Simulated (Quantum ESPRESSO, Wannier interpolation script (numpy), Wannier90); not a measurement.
# Pt: spin Hall conductivity from Wannier functions, part 2 of 2

Aim: the intrinsic spin Hall conductivity of Pt and its change with filling.

Quantum ESPRESSO and Wannier90; PBE, plane waves, spinors with spin–orbit coupling; Wannier interpolation.

So far. Step 2 (The state with spin–orbit coupling): The run, held to time reversal, converged; its Fermi energy lies at 23.65 eV on this program's zero.

## Step 7: Check of the interpolation

Level of this step: PBE plane-wave DFT on spinors with spin-orbit coupling, PseudoDojo norm-conserving fully relativistic potentials; Wannier interpolation (Wannier90).

Before any sum the model is held against the path.

w.win reads:

```
(the same file with)
geninterp = true
```

Started as:

```console
OMP_NUM_THREADS=1 postw90.x w > geninterp.out
```

What it wrote:

```text
[excerpt: banners, tables of k-points and intermediate centres left out]
                                    SYSTEM
                                    ------
                              Lattice Vectors (Ang)
                    a_1     0.000000   1.960900   1.960900
                    a_2     1.960900   0.000000   1.960900
                    a_3     1.960900   1.960900   0.000000
                   Unit Cell Volume:      15.07983  (Ang^3)
                        Reciprocal-Space Vectors (Ang^-1)
                    b_1    -1.602118   1.602118   1.602118
                    b_2     1.602118  -1.602118   1.602118
                    b_3     1.602118   1.602118  -1.602118
 *----------------------------------------------------------------------------*
 |   Site       Fractional Coordinate          Cartesian Coordinate (Ang)     |
 +----------------------------------------------------------------------------+
 | pt   1   0.00000   0.00000   0.00000   |    0.00000   0.00000   0.00000    |
 *----------------------------------------------------------------------------*
 *-------------------------------- POSTW90 -----------------------------------*
 |  Number of Wannier Functions               :                18             |
 |  Number of electrons per state             :                 1             |
 |  Scissor shift applied to conduction bands :             0.000             |
 |  Number of valence bands                   :       not defined             |
 |  Fermi energy (eV)                         :             0.000             |
 |  Output verbosity (1=low, 5=high)          :                 1             |
 |  Timing Level (1=low, 5=high)              :                 1             |
 |  Optimisation (0=memory, 3=speed)          :                 3             |
[... cut ...]
 |  Global interpolation k-points defined     :                 F             |
 *----------------------------------------------------------------------------*
 *----------------------------------------------------------------------------*
 *------------------------Generic Band Interpolation--------------------------*
 |  Compute Properties at given k-points      :                 T             |
 |  Calculate band gradients                  :                 F             |
 |  Write data into a single file             :                 T             |
 *----------------------------------------------------------------------------*
 *---------------------------------- K-MESH ----------------------------------*
 +----------------------------------------------------------------------------+
 |                    Distance to Nearest-Neighbour Shells                    |
 |                    ------------------------------------                    |
 |          Shell             Distance (Ang^-1)          Multiplicity         |
 |          -----             -----------------          ------------         |
 +----------------------------------------------------------------------------+
 | The b-vectors are chosen automatically                                     |
 | The following shells are used:                       1                     |
 +----------------------------------------------------------------------------+
 |                        Shell   # Nearest-Neighbours                        |
 |                        -----   --------------------                        |
 |                          1               8                                 |
 +----------------------------------------------------------------------------+
 | Completeness relation is fully satisfied [Eq. (B1), PRB 56, 12847 (1997)]  |
 +----------------------------------------------------------------------------+
 |                  b_k Vectors (Ang^-1) and Weights (Ang^2)                  |
 |                  ----------------------------------------                  |
 |            No.         b_k(x)      b_k(y)      b_k(z)        w_b           |
 |            ---        --------------------------------     --------        |
 +----------------------------------------------------------------------------+
 |                           b_k Directions (Ang^-1)                          |
 |                           -----------------------                          |
 |            No.           x           y           z                         |
 |            ---        --------------------------------                     |
 +----------------------------------------------------------------------------+
 Reading restart information from file w.chk :
 written on   at 21:45:01 ... done
 *---------------------------------------------------------------------------*
 |                      Generic Band Interpolation routines                  |
 *---------------------------------------------------------------------------*
 |                                All done.                                  |
 *---------------------------------------------------------------------------*
 All done: postw90 exiting
```

Wannier model against the run's bands. Electronic bands along the path, in eV, zero at the Fermi level; # counts the bands kept:

```tsv
point	#5	#6	#7	#8	#9	#10	#11	#12
Γ	-4.29	-4.29	-3.31	-3.31	-1.49	-1.49	-1.49	-1.49
halfway	-3.51	-3.51	-2.03	-2.03	-1.95	-1.95	-0.70	-0.70
X	-0.21	-0.21	0.11	0.11	1.07	1.07	1.48	1.48
halfway	-1.41	-1.41	-0.50	-0.50	0.50	0.50	3.87	3.87
U	-3.02	-3.02	-1.37	-1.37	-0.07	-0.07	5.70	5.70
halfway	-4.42	-4.42	-1.93	-1.93	0.04	0.04	5.84	5.84
K	-3.02	-3.02	-1.37	-1.37	-0.07	-0.07	5.70	5.70
halfway	-4.04	-4.04	-2.57	-2.57	-2.29	-2.29	0.15	0.15
Γ	-4.29	-4.29	-3.31	-3.31	-1.49	-1.49	-1.49	-1.49
halfway	-4.12	-4.12	-2.94	-2.94	-1.65	-1.65	-1.06	-1.06
L	-3.46	-3.46	-0.67	-0.67	-0.28	-0.28	0.37	0.37
```

The same for DFT:

```tsv
point	#5	#6	#7	#8	#9	#10	#11	#12
Γ	-4.29	-4.29	-3.31	-3.31	-1.49	-1.49	-1.49	-1.49
X	-0.21	-0.21	0.11	0.11	1.07	1.07	1.48	1.48
U	-3.03	-3.03	-1.37	-1.37	-0.07	-0.07	5.60	5.60
K	-3.03	-3.03	-1.37	-1.37	-0.07	-0.07	5.60	5.60
Γ	-4.29	-4.29	-3.31	-3.31	-1.49	-1.49	-1.49	-1.49
L	-3.46	-3.46	-0.67	-0.67	-0.28	-0.28	0.37	0.37
```

Read from the output:

```yaml
miss_along_the_path_near_the_fermi_energy_r_m_s: 0.0053 eV
miss_along_the_path_near_the_fermi_energy_largest: 0.0237 eV
```

## Step 8: Berry-phase sums

Now the model is summed over the zone. Several meshes show the convergence; the finer ones use the symmetry of the state to skip equivalent points.

A script takes Wannier90's subspace and gauge as they are, with no iterations of its own, and reads the exact spin matrices. Pairs of states closer than 0.02 eV are damped in the spin and orbital sums (the key broadening serves the optics alone). Meshes are rounded to multiples of the Wannier mesh, and the results are averaged over the point group, which imposes its zeros and equalities. 

berry.in reads:

```
seed = w
model = wannier90
reduce_mesh = true
fermi_energy = 23.64831
temperature = 300
threads = 4
electrons = 10
meshes = 42 42 42  90 90 90  138 138 138
outer_window = 13.17 64.78
frozen_window = 13.17 26.65
broadening = 0.2
```

Started as:

```console
python berry.py berry.in
```

What it wrote:

```text
Wannier interpolation of Berry-phase quantities

 bands 38, functions 18, k-points 216 (6 6 6), neighbours 8
 states in the outer window: 32 to 36; frozen: 10 to 12
 subspace: Omega_I = 14.1004 A^2 [...]; least singular value of the projections 1.25e-01; [...]; share on the trial orbitals 0.9937
 total spread 22.9059 A^2
   n      centre (A)                     spread (A^2)
   1    0.0000    0.0000    0.0000     1.5729
   2    0.0000    0.0000    0.0000     1.5729
   3    0.0000    0.0000    0.0000     1.9494
   4    0.0000    0.0000    0.0000     1.9494
   5    0.0000    0.0000    0.0000     1.9495
   6    0.0000    0.0000    0.0000     1.9495
[...]
sums are averaged over 96 operations of the point group (48 with time reversal)
 Fermi level of the model for 10 electrons at 300 K: 23.6712 eV (+23 meV from the typed one)
 model ready after 3 s

 anomalous Hall conductivity at the Fermi level (S/cm)
   mesh            T = 0: yz          zx          xy    |  T: yz          zx          xy       seconds   points summed
   42   42   42          0.0         0.0         0.0  |         0.0         0.0         0.0       8.1     74088
   90   90   90          0.0         0.0         0.0  |         0.0         0.0         0.0       3.0     25920
  138  138  138          0.0         0.0         0.0  |         0.0         0.0         0.0       8.5     78624
 mesh 42 42 42: spin Hall z:xy x:yz y:zx    2163.8    2163.8    2163.8; orbital     611.7     611.7     611.7; Nernst   0.000   0.000   0.000
 mesh 90 90 90: spin Hall z:xy x:yz y:zx    2163.3    2163.3    2163.3; orbital     610.9     610.9     610.9; Nernst   0.000   0.000   0.000
 mesh 138 138 138: spin Hall z:xy x:yz y:zx    2163.7    2163.7    2163.7; orbital     611.6     611.6     611.6; Nernst   0.000   0.000   0.000
 largest part removed by the averaging on the shifted mesh 42 42 42 (noise of model and mesh): ahc 0, shc 1, ohc 5

 at the Fermi level, T = 300 K: states below 10.000, density of states 1.741 /eV a cell
[...]
plasma energies xx yy zz (eV):    7.504    7.504    7.504
[...]
spin Hall conductivity ((hbar/e) S/cm); rows current, columns field
   x         0.0        0.0        0.0
             0.0        0.0     2163.7
             0.0    -2163.7        0.0
   y         0.0        0.0    -2163.7
             0.0        0.0        0.0
          2163.7        0.0        0.0
   z         0.0     2163.7        0.0
         -2163.7        0.0        0.0
             0.0        0.0        0.0
 orbital (atom-centred) Hall conductivity ((hbar/e) S/cm); rows current, columns field
   x         0.0        0.0        0.0
             0.0        0.0      611.6
             0.0     -611.6        0.0
   y         0.0        0.0     -611.6
             0.0        0.0        0.0
           611.6        0.0        0.0
   z         0.0      611.6        0.0
          -611.6        0.0        0.0
             0.0        0.0        0.0
[...]
done after 22 s
```

Elapsed: 23 s, on 4 threads; peak memory 0.26 GiB.

Counting electrons on the dense mesh moves the Fermi energy by +23 meV from the typed one; the mesh and smearing of the self-consistent run and the miss of the model all enter. All sums of the script use the moved value.

The model follows the run's bands within 1.5 eV of the Fermi energy to 5.3 meV r.m.s. and 24 meV at worst, inside the 50 and 400 meV that were set as limits.

On the meshes from coarse to fine the spin Hall component z:xy at 300 K reads 2164, 2163 and 2164 (hbar/e) S/cm. The last step changes it by under 1 %, so at the Fermi energy the sum has settled for this model.

T = 300 K, mesh [138, 138, 138]. Spin Hall conductivity, z:xy = x:yz = y:zx against shift of the Fermi energy, zero at the neutral filling:

shift of the Fermi energy (eV), spin Hall conductivity, z:xy = x:yz = y:zx ((hbar/e) S/cm) and a bar from the least value:
```
    -1.50       -425 
    -1.35       -167 ###
    -1.20          5 #####
    -1.05        189 #######
    -0.95        311 ########
    -0.80        465 ##########
    -0.65        660 ############
    -0.50        867 ###############
    -0.35       1113 ##################
    -0.20       1592 #######################
    -0.05       2083 #############################
     0.00       2164 ##############################
     0.05       2188 ##############################
     0.20       2082 #############################
     0.35       1867 ##########################
     0.50       1613 #######################
     0.65       1371 #####################
     0.80       1152 ##################
     0.95        942 ################
     1.05        838 ##############
     1.20        733 #############
     1.35        652 ############
     1.50        588 ############
```

Lorentzian half width 0.2 eV; sound only where both levels lie in the frozen window. Table of interband conductivity, Re xx = Re yy = Re zz by photon energy:

```tsv
photon energy (eV)	interband conductivity, Re xx = Re yy = Re zz (S/cm)
0.000	1927
0.200	2212
0.400	3404
0.600	6489
0.800	9538
1.000	9833
1.200	8974
1.400	8118
1.600	7349
1.800	6682
2.000	6108
2.200	5603
2.400	5262
2.600	5068
2.800	4924
3.000	4725
3.200	4550
3.400	4434
3.600	4324
3.800	4184
4.000	3961
4.200	3735
4.400	3578
4.600	3443
4.800	3305
5.000	3187
5.200	3122
5.400	3034
5.600	2933
5.800	2911
6.000	2975
```

## Step 9: Spin Hall conductivity by postw90

postw90 gives one component by its own formula, as a check of size and sign.

w.win reads:

```
(the same file with)
berry = true
berry_task = shc
shc_method = qiao
berry_kmesh = 30 30 30
shc_alpha = 1
shc_beta = 2
shc_gamma = 3
kubo_adpt_smr = false
kubo_smr_fixed_en_width = 0.1
fermi_energy_min = 22.6483
fermi_energy_max = 24.6483
fermi_energy_step = 0.1
```

Started as:

```console
OMP_NUM_THREADS=1 mpirun -n 4 postw90.x w > shc.out
```

What it wrote:

```text
[excerpt: banners, tables of k-points and intermediate centres left out]
                                    SYSTEM
                                    ------
                              Lattice Vectors (Ang)
                    a_1     0.000000   1.960900   1.960900
                    a_2     1.960900   0.000000   1.960900
                    a_3     1.960900   1.960900   0.000000
                   Unit Cell Volume:      15.07983  (Ang^3)
                        Reciprocal-Space Vectors (Ang^-1)
                    b_1    -1.602118   1.602118   1.602118
                    b_2     1.602118  -1.602118   1.602118
                    b_3     1.602118   1.602118  -1.602118
 *----------------------------------------------------------------------------*
 |   Site       Fractional Coordinate          Cartesian Coordinate (Ang)     |
 +----------------------------------------------------------------------------+
 | pt   1   0.00000   0.00000   0.00000   |    0.00000   0.00000   0.00000    |
 *----------------------------------------------------------------------------*
 *-------------------------------- POSTW90 -----------------------------------*
 |  Number of Wannier Functions               :                18             |
 |  Number of electrons per state             :                 1             |
 |  Scissor shift applied to conduction bands :             0.000             |
 |  Number of valence bands                   :       not defined             |
 |  Fermi energy     :      21 steps from   22.648 to   24.648 eV             |
 |  Output verbosity (1=low, 5=high)          :                 1             |
 |  Timing Level (1=low, 5=high)              :                 1             |
 |  Optimisation (0=memory, 3=speed)          :                 3             |
[... cut ...]
 +----------------------------------------------------------------------------+
 | Completeness relation is fully satisfied [Eq. (B1), PRB 56, 12847 (1997)]  |
 +----------------------------------------------------------------------------+
 |                  b_k Vectors (Ang^-1) and Weights (Ang^2)                  |
 |                  ----------------------------------------                  |
 |            No.         b_k(x)      b_k(y)      b_k(z)        w_b           |
 |            ---        --------------------------------     --------        |
 +----------------------------------------------------------------------------+
 |                           b_k Directions (Ang^-1)                          |
 |                           -----------------------                          |
 |            No.           x           y           z                         |
 |            ---        --------------------------------                     |
 +----------------------------------------------------------------------------+
 Reading restart information from file w.chk :
 written on   at 21:45:01 ... done
 Reading overlaps from w.mmn in get_AA_R
 Reading spin matrices from w.spn in get_SS_R : Created
 Reading spin matrices from w.spn in get_SHC_R : Created
 Reading overlaps from w.mmn in get_SHC_R
 Properties calculated in module  b e r r y
   * Spin Hall Conductivity
     Qiao's SHC (Phys.Rev.B 98.214402)
     Fermi energy scan
 Calculation started
 Interpolation grid: 30 30 30
 Using fixed smearing
       fixed smearing width    0.100 eV
 Output data files related to Spin Hall conductivity:
   * w-shc-fermiscan.dat
 All done: postw90 exiting
```

T = 0 K, mesh [30, 30, 30]. Table of spin Hall conductivity, z:xy by shift of the Fermi energy, zero at the Fermi energy typed for the model:

```tsv
shift of the Fermi energy (eV)	spin Hall conductivity, z:xy ((hbar/e) S/cm)
-1.000	224
-0.900	319
-0.800	401
-0.700	518
-0.600	692
-0.500	861
-0.400	972
-0.300	1065
-0.200	1520
-0.100	1840
0.000	2061
0.100	2051
0.200	2051
0.300	1949
0.400	1673
0.500	1463
0.600	1354
0.700	1271
0.800	1209
0.900	844
1.000	749
```

The scan is centred on the Fermi energy typed for the model. At zero temperature and on this coarse mesh it is a rough check: at zero shift it gives 2061, and the dense sum at 300 K gave 2164 for this component, at a Fermi energy moved by +23 meV. The two also damp close pairs of states differently (0.1 and 0.02 eV), which matters where spin–orbit splittings are that small.

## Step 10: A check by hand

The volume an atom is 15.08 Å³, and its cube root, d = 2.47 Å, serves as a length scale. One conductance quantum over that length gives (e²/h)/d = 3.874×10⁻⁵ S / 2.47×10⁻⁸ cm = 1568 S/cm. The computed 2164 (ħ/e) × S/cm is 1.38 of that. For a sample with a resistivity of 50 μΩ cm (σ = 2×10⁴ S/cm, a value assumed for the example) the spin Hall angle, θ = (2e/ħ) σ_s/σ, would be 2 × 2164/20000 = 22 %; authors who leave out the factor 2 quote half of that.

## Step 11: Summary of results

| Quantity | Value |
| --- | --- |
| spin Hall conductivity z:xy (spin:current,field) at 300 K | 2164 (hbar/e) S/cm |
| Wannier functions | 18, miss along the path 5.3 meV r.m.s. near the Fermi energy |

The spin Hall conductivity z:xy is 2164 (hbar/e) S/cm, of the size found in the strongest spin Hall conductors. Within ±1.0 eV this spin Hall component is largest in size, about 2188, with the Fermi energy shifted by 0.05 eV; away from zero shift the mesh wasn't checked. Along the transition series the intrinsic spin Hall conductivity tends to be negative up to about seven s and d electrons an atom and positive beyond, following the sign of L·S. This crystal has 10, and its sign follows the trend. Only the intrinsic part is computed; wherever there are carriers, scattering adds side-jump and skew parts of either sign.

[Logs and program files are shortened in this print: banners, set-up blocks, solver, clock and traceback lines can be left out without a mark of their own.]

[Logs are printed without paths, hosts, clocks, repeated set-up lines and the standing remarks that a program may print on its own settings, such as how far it seeks lower states.]

[Hosts, paths, dates, database ids (printed as entryN), source tags and the programs' standing remarks are cut or masked in the printed files.]

[Where a cell is said to come from a database of computed structures, the database is the Materials Project.]

[Lattice constants of own cells that a recipe calls measured were typed without a cited source.]

[This study's Quantum ESPRESSO runs used version 7.5.]
